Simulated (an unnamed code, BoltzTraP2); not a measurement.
# AgBr: band edges, effective masses and transport, part 2 of 3

How do electrons and holes move in AgBr? Find the band edges, their curvature and the transport coefficients against doping.

unnamed code; DFT PBEsol+D3(BJ), scalar-relativistic, plane waves, PAW.

So far, gap on the ground-state mesh (eV): step 2 (a first look on a coarse mesh) 0.393; step 3 (rough relaxation) 0.529; step 4 (relaxation) 0.518; step 5 (tight relaxation) 0.518.

The database entry behind the starting cell lists a pressure of 9.0 GPa, so it need not match the best structure at ambient conditions.

### Step 6. Bands over the whole zone

A mesh of 12×12×8 points at fixed density shows where the extrema lie and feeds the interpolation.

input.yaml reads:

```yaml
crystal:
  lattice:
    - [3.9483504683, 0.0, -0.0855959333]
    - [0.0, 3.9214052361, 0.0]
    - [-0.8239959836, 0.0, 5.4611429104]
  atoms:
    - { symbol: Ag, position: [0.1486847856, 0.25, 0.1912493743] }
    - { symbol: Ag, position: [0.8513152144, 0.75, 0.8087506257] }
    - { symbol: Br, position: [0.3153138483, 0.25, 0.723148496] }
    - { symbol: Br, position: [0.6846861517, 0.75, 0.276851504] }
kpoints:
  mp_grid: { grid: [10, 10, 8] }
  band_path:
    path:
      - [0.0, 0.0, 0.0]
      - [0.0, 0.5, 0.0]
      - [0.0, 0.5, 0.5]
      - [0.0, 0.0, 0.5]
      - [0.0, 0.0, 0.0]
      - [-0.5, 0.0, 0.5]
      - [-0.5, 0.5, 0.5]
      - [0.0, 0.5, 0.0]
      - [-0.5, 0.5, 0.0]
      - [-0.5, 0.0, 0.0]
      - [0.0, 0.0, 0.0]
    npoints: 8
hamiltonian:
  xc: pbesol
  dispersion: d3bj
scf:
  occupations: { method: gaussian, width: 0.01 }
  n_extra_bands: 10
output:
  eigenvalues: true
  boltztrap: { nscf_kmesh: [12, 12, 8] }
checkpoint:
  read: start.run
  write: ck
  compress: false
  write_wavefunctions: false
  write_every: 100000
```

Launch:

```bash
dft run input.yaml --threads 2 --pin off --max-ram 5120MiB --backend cpu --events-out ev --progress --plain --runs-dir out
```

Numbers of over 12 decimals in the logs are rounded to 6 here.

The program printed:

```text
Warning: checkpoint.read: basis.xc_grid differs: saved 2, current 1 (points along each axis for each point of the dense box; where the key is left out runs that use forces, runs that use the stress, dielectric runs by a finite field, finite-displacement phonons, runs of phonons.displacement_patterns under a GGA or a meta-GGA, phonons by method: dfpt, dielectric runs by the response, runs on support functions, runs on [...]
[...]
Crystal: 4 atoms, lattice volume = 84.279 Å³
Basis set: ecut = 420 eV, 1665 PW (Γ)
Bands: 36, of which v1, the nominal top of the filled ones, is band 26 counted from 1 (25 counted from 0)
Symmetry: 4 space group operations
[...]
k-points: 252 of 800
[...]
SCF iter   2: F=-20519.861503 eV  HF=-20519.861503 eV  |F-HF|=8.00e-11  |Δ(HF+E_count)|=   5.07e-8  Δρ=5.80e-7  dr2=1.33e-10  ethr=1.01e-12  ⟨swp⟩=7.5  Hψ=39624  notcnv=0
SCF 1 converged in 2 iterations: F = -20519.861503 eV  dr2 = 1.33e-10
[...]
NSCF: frozen V_eff on 81 k-points
[...]
SCF converged after 2 iterations
Free energy (F): -20519.861503 eV
[...]
Internal energy: -20519.861503 eV  (E = F + TS)
E sigma→0 (E₀):  -20519.861503 eV
Fermi energy:    10.034739 eV
[...]
--- Band table (eV; the first three rows and the last of 252) ---
  k-point 0: bands = [... 22 lower, 7.9251, 7.9346, 8.4261, 8.4802, 10.2936, 12.0930, 16.6269, 18.0064, ... 6 higher]
  k-point 1: bands = [... 22 lower, 7.8203, 7.9708, 8.4759, 8.4824, 10.6437, 12.2240, 16.6492, 17.8670, ... 6 higher]
  k-point 2: bands = [... 22 lower, 7.7016, 7.9410, 8.4907, 8.5026, 11.5036, 12.5592, 16.7090, 17.3329, ... 6 higher]
  k-point 251: bands = [... 22 lower, 7.6035, 7.6035, 8.4254, 8.4254, 13.2271, 13.2271, 16.7173, 16.7173, ... 6 higher]
```

Run time: 20 s. Hardware: 2 threads of Intel Xeon Platinum 8488C (Sapphire Rapids), shared host; peak memory 0.73 GiB.

Electronic bands along the path, in eV, zero at the Fermi level of the run; v1 is the highest filled band, c1 the lowest empty one:

```tsv
point	v4	v3	v2	v1	c1	c2	c3	c4
Γ	-2.11	-2.10	-1.61	-1.55	0.26	2.06	6.59	7.97
halfway	-2.04	-1.72	-1.25	-1.01	2.12	3.33	6.14	7.62
Z	-1.84	-1.84	-0.35	-0.35	4.13	4.13	5.17	5.17
halfway	-1.32	-1.32	-0.35	-0.35	3.52	3.52	5.81	5.81
D	-0.59	-0.59	-0.39	-0.39	2.88	2.88	6.72	6.72
halfway	-1.48	-1.44	-0.97	-0.56	2.85	4.21	5.78	5.83
B	-2.51	-2.05	-1.60	-1.52	2.69	3.61	5.40	6.89
halfway	-2.33	-2.09	-1.54	-1.53	1.47	2.52	6.67	7.30
Γ	-2.11	-2.10	-1.61	-1.55	0.26	2.06	6.59	7.97
halfway	-1.76	-1.52	-0.94	-0.84	2.56	3.38	4.84	7.06
A	-0.72	-0.60	-0.42	-0.26	2.25	4.45	5.50	6.03
halfway	-1.93	-1.47	-1.05	-0.65	3.13	3.63	5.62	6.56
E	-2.43	-2.43	-1.61	-1.61	3.19	3.19	6.68	6.68
halfway	-2.13	-2.13	-1.02	-1.02	2.97	2.97	6.44	6.44
Z	-1.84	-1.84	-0.35	-0.35	4.13	4.13	5.17	5.17
halfway	-2.28	-2.28	-1.11	-1.11	2.73	2.73	6.34	6.34
C2	-2.52	-2.52	-1.64	-1.64	1.57	1.57	5.92	5.92
halfway	-2.34	-2.21	-1.50	-0.88	2.67	2.82	5.63	6.94
Y2	-2.36	-1.66	-0.42	-0.34	3.45	4.75	5.02	5.94
halfway	-2.07	-1.64	-1.57	-0.84	2.19	3.22	5.76	7.17
Γ	-2.11	-2.10	-1.61	-1.55	0.26	2.06	6.59	7.97
```

The path shows an indirect gap of 0.52 eV (valence top at A, conduction bottom at Γ). The least direct gap is 1.81 eV.

### Step 7. Search between mesh points

An extremum need not lie on a mesh point. Small steps around each candidate give slope and curvature, and a Newton step moves towards the true extremum.

input.yaml, the sections that differ from step 6:

```yaml
kpoints:
  mp_grid: { grid: [10, 10, 8] }
output:
  eigenvalues: true
  eigenstates:
    kpoints:
      - [0.25, 0.166666667, 0.375]
      - [0.291952972, 0.166666667, 0.366244678]
      - [0.25, 0.208333333, 0.375]
      - [0.249090505, 0.166666667, 0.433027061]
      - [0.279665231, 0.196129449, 0.368809052]
      - [0.279665231, 0.137203884, 0.368809052]
      - [0.279022121, 0.166666667, 0.409840381]
      - [0.280308341, 0.166666667, 0.327777724]
      - [0.24935689, 0.196129449, 0.416031328]
      - [0.25064311, 0.196129449, 0.333968672]
      - [0.208047028, 0.166666667, 0.383755322]
      - [0.25, 0.125, 0.375]
      - [0.250909495, 0.166666667, 0.316972939]
      - [0.220334769, 0.137203884, 0.381190948]
      - [0.220334769, 0.196129449, 0.381190948]
      - [0.220977879, 0.166666667, 0.340159619]
      - [0.219691659, 0.166666667, 0.422222276]
      - [0.25064311, 0.137203884, 0.333968672]
      - [0.24935689, 0.137203884, 0.416031328]
# crystal, hamiltonian, scf, checkpoint: as in step 6
```

The program printed:

```text
[...]
Crystal: 4 atoms, lattice volume = 84.279 Å³
Basis set: ecut = 420 eV, 1665 PW (Γ)
Bands: 36, of which v1, the nominal top of the filled ones, is band 26 counted from 1 (25 counted from 0)
Symmetry: 4 space group operations
[...]
k-points: 252 of 800
[...]
SCF iter   2: F=-20519.861503 eV  HF=-20519.861503 eV  |F-HF|=8.00e-11  |Δ(HF+E_count)|=   5.07e-8  Δρ=5.80e-7  dr2=1.33e-10  ethr=1.01e-12  ⟨swp⟩=7.5  Hψ=39624  notcnv=0
SCF 1 converged in 2 iterations: F = -20519.861503 eV  dr2 = 1.33e-10
[...]
SCF converged after 2 iterations
Free energy (F): -20519.861503 eV
[...]
Internal energy: -20519.861503 eV  (E = F + TS)
E sigma→0 (E₀):  -20519.861503 eV
Fermi energy:    10.034739 eV
[...]
--- Band table (eV; the first three rows and the last of 252) ---
  k-point 0: bands = [... 22 lower, 7.9251, 7.9346, 8.4261, 8.4802, 10.2936, 12.0930, 16.6269, 18.0064, ... 6 higher]
  k-point 1: bands = [... 22 lower, 7.8203, 7.9708, 8.4759, 8.4824, 10.6437, 12.2240, 16.6492, 17.8670, ... 6 higher]
  k-point 2: bands = [... 22 lower, 7.7016, 7.9410, 8.4907, 8.5026, 11.5036, 12.5592, 16.7090, 17.3329, ... 6 higher]
  k-point 251: bands = [... 22 lower, 7.6035, 7.6035, 8.4254, 8.4254, 13.2271, 13.2271, 16.7173, 16.7173, ... 6 higher]
```

Elapsed: 9.1 s, on 2 threads; peak memory 0.74 GiB; 18 s of CPU time.

### Step 8. Locating the extrema

input.yaml, the sections that differ from step 7:

```yaml
output:
  eigenvalues: true
  eigenstates:
    kpoints:
      - [0.283092482, 0.125590591, 0.391839667]
      - [0.297076806, 0.125590591, 0.388921226]
      - [0.283092482, 0.13947948, 0.391839667]
      - [0.282789318, 0.125590591, 0.411182021]
      - [0.292980893, 0.135411519, 0.389776018]
      - [0.292980893, 0.115769663, 0.389776018]
      - [0.292766523, 0.125590591, 0.403453127]
      - [0.293195263, 0.125590591, 0.376098908]
      - [0.282878112, 0.135411519, 0.405516777]
      - [0.283306852, 0.135411519, 0.378162558]
      - [0.269108159, 0.125590591, 0.394758108]
      - [0.283092482, 0.111701702, 0.391839667]
      - [0.283395647, 0.125590591, 0.372497313]
      - [0.273204072, 0.115769663, 0.393903316]
      - [0.273204072, 0.135411519, 0.393903316]
      - [0.273418442, 0.125590591, 0.380226207]
      - [0.272989702, 0.125590591, 0.407580426]
      - [0.283306852, 0.115769663, 0.378162558]
      - [0.282878112, 0.115769663, 0.405516777]
# crystal, kpoints, hamiltonian, scf, checkpoint: as in step 7
```

The program printed:

```text
[...]
Crystal: 4 atoms, lattice volume = 84.279 Å³
Basis set: ecut = 420 eV, 1665 PW (Γ)
Bands: 36, of which v1, the nominal top of the filled ones, is band 26 counted from 1 (25 counted from 0)
Symmetry: 4 space group operations
[...]
k-points: 252 of 800
[...]
--- Band table (eV; the first three rows and the last of 252) ---
  k-point 0: bands = [... 22 lower, 7.9251, 7.9346, 8.4261, 8.4802, 10.2936, 12.0930, 16.6269, 18.0064, ... 6 higher]
  k-point 1: bands = [... 22 lower, 7.8203, 7.9708, 8.4759, 8.4824, 10.6437, 12.2240, 16.6492, 17.8670, ... 6 higher]
  k-point 2: bands = [... 22 lower, 7.7016, 7.9410, 8.4907, 8.5026, 11.5036, 12.5592, 16.7090, 17.3329, ... 6 higher]
  k-point 251: bands = [... 22 lower, 7.6035, 7.6035, 8.4254, 8.4254, 13.2271, 13.2271, 16.7173, 16.7173, ... 6 higher]
[key lines of the parts left out:]
SCF converged after 2 iterations
Free energy (F): -20519.861503 eV
Fermi energy:    10.034739 eV
```

Elapsed: 9.1 s, on 2 threads; peak memory 0.73 GiB.

### Step 9. Curvature at the band edges

The curvature is taken from levels at small steps around each extremum, in 13 directions and at two step lengths.

input.yaml, the sections that differ from step 8:

```yaml
output:
  eigenvalues: true
  eigenstates:
    kpoints:
      - [0.0, 0.0, 0.0]
      - [0.005027196, 0.0, -0.001049144]
      - [0.0, 0.004992888, 0.0]
      - [-0.000108984, 0.0, 0.006953343]
      - [0.003554764, 0.003530505, -0.000741857]
      - [0.003554764, -0.003530505, -0.000741857]
      - [0.003477701, 0.0, 0.004174899]
      - [0.003631828, 0.0, -0.005658613]
      [... 151 more points cut here ...]
# crystal, kpoints, hamiltonian, scf, checkpoint: as in step 8
```

The program printed:

```text
[...]
Crystal: 4 atoms, lattice volume = 84.279 Å³
Basis set: ecut = 420 eV, 1665 PW (Γ)
Bands: 36, of which v1, the nominal top of the filled ones, is band 26 counted from 1 (25 counted from 0)
Symmetry: 4 space group operations
[...]
k-points: 252 of 800
[...]
SCF iter   2: F=-20519.861503 eV  HF=-20519.861503 eV  |F-HF|=8.00e-11  |Δ(HF+E_count)|=   5.07e-8  Δρ=5.80e-7  dr2=1.33e-10  ethr=1.01e-12  ⟨swp⟩=7.5  Hψ=39624  notcnv=0
SCF 1 converged in 2 iterations: F = -20519.861503 eV  dr2 = 1.33e-10
[...]
SCF converged after 2 iterations
Free energy (F): -20519.861503 eV
[...]
Internal energy: -20519.861503 eV  (E = F + TS)
E sigma→0 (E₀):  -20519.861503 eV
Fermi energy:    10.034739 eV
[...]
--- Band table (eV; the first three rows and the last of 252) ---
  k-point 0: bands = [... 22 lower, 7.9251, 7.9346, 8.4261, 8.4802, 10.2936, 12.0930, 16.6269, 18.0064, ... 6 higher]
  k-point 1: bands = [... 22 lower, 7.8203, 7.9708, 8.4759, 8.4824, 10.6437, 12.2240, 16.6492, 17.8670, ... 6 higher]
  k-point 2: bands = [... 22 lower, 7.7016, 7.9410, 8.4907, 8.5026, 11.5036, 12.5592, 16.7090, 17.3329, ... 6 higher]
  k-point 251: bands = [... 22 lower, 7.6035, 7.6035, 8.4254, 8.4254, 13.2271, 13.2271, 16.7173, 16.7173, ... 6 higher]
```

It took 14 s on 2 threads; peak memory 0.74 GiB.

Numbers from this step:

| Property | Result |
| --- | --- |
| gap | 0.5177 eV |
| least direct gap at the extrema | 1.813 eV |

Principal masses from central differences at 0.008 and 0.03 1/Å; none where several bands meet, where no mass tensor could be fitted or where the gap at the point is too small for a parabola. Band extrema:

```tsv
band	point	k1	k2	k3	valleys in the zone	degeneracy	E - E_VBM (eV)	direct gap there (eV)	m1 (m_e)	m2 (m_e)	m3 (m_e)	DOS mass of one valley (m_e)	conductivity mass (m_e)	non-parabolicity (1/eV)
conduction	Γ	0	0	0	1	1	0.5177	1.813	0.164	0.168	0.251	0.191	0.187	-
valence	A	-0.5	0	-0.5	1	1	0	2.513	0.284	0.452	14.6	1.23	0.517	-
valence	(0.28,0.13,0.39)	0.2767	0.1306	0.3918	4	1	-0.0333	3.099	0.303	0.534	9.69	1.16	0.569	-
```

Cartesian directions of the cell. Directional masses, by row:

```tsv
band	point	branch from the edge	offset from the edge (eV)	m along 100 (m_e)	m along 010 (m_e)	m along 001 (m_e)	m along 110 (m_e)	m along 101 (m_e)	m along 011 (m_e)	m along 111 (m_e)
conduction	Γ	1	0	0.192	0.164	0.212	0.177	0.249	0.185	0.213
valence	A	1	0	0.499	0.284	3.64	0.362	1.96	0.526	0.661
valence	(0.28,0.13,0.39)	1	0	0.936	0.753	0.348	0.444	0.763	0.546	0.543
```

The refined gap is 0.518 eV, within a few meV of the value on the ground-state mesh.

(Part 2 of 3 ends here.)

[Launcher and loader lines and one remark on files are left out of these logs.]

[Logs are printed without paths, hosts, clocks, repeated set-up lines and the standing remarks that a program may print on its own settings, such as how far it seeks lower states.]

[Hosts, paths, dates, database ids (printed as entryN), source tags and the programs' standing remarks are cut or masked in the printed files.]
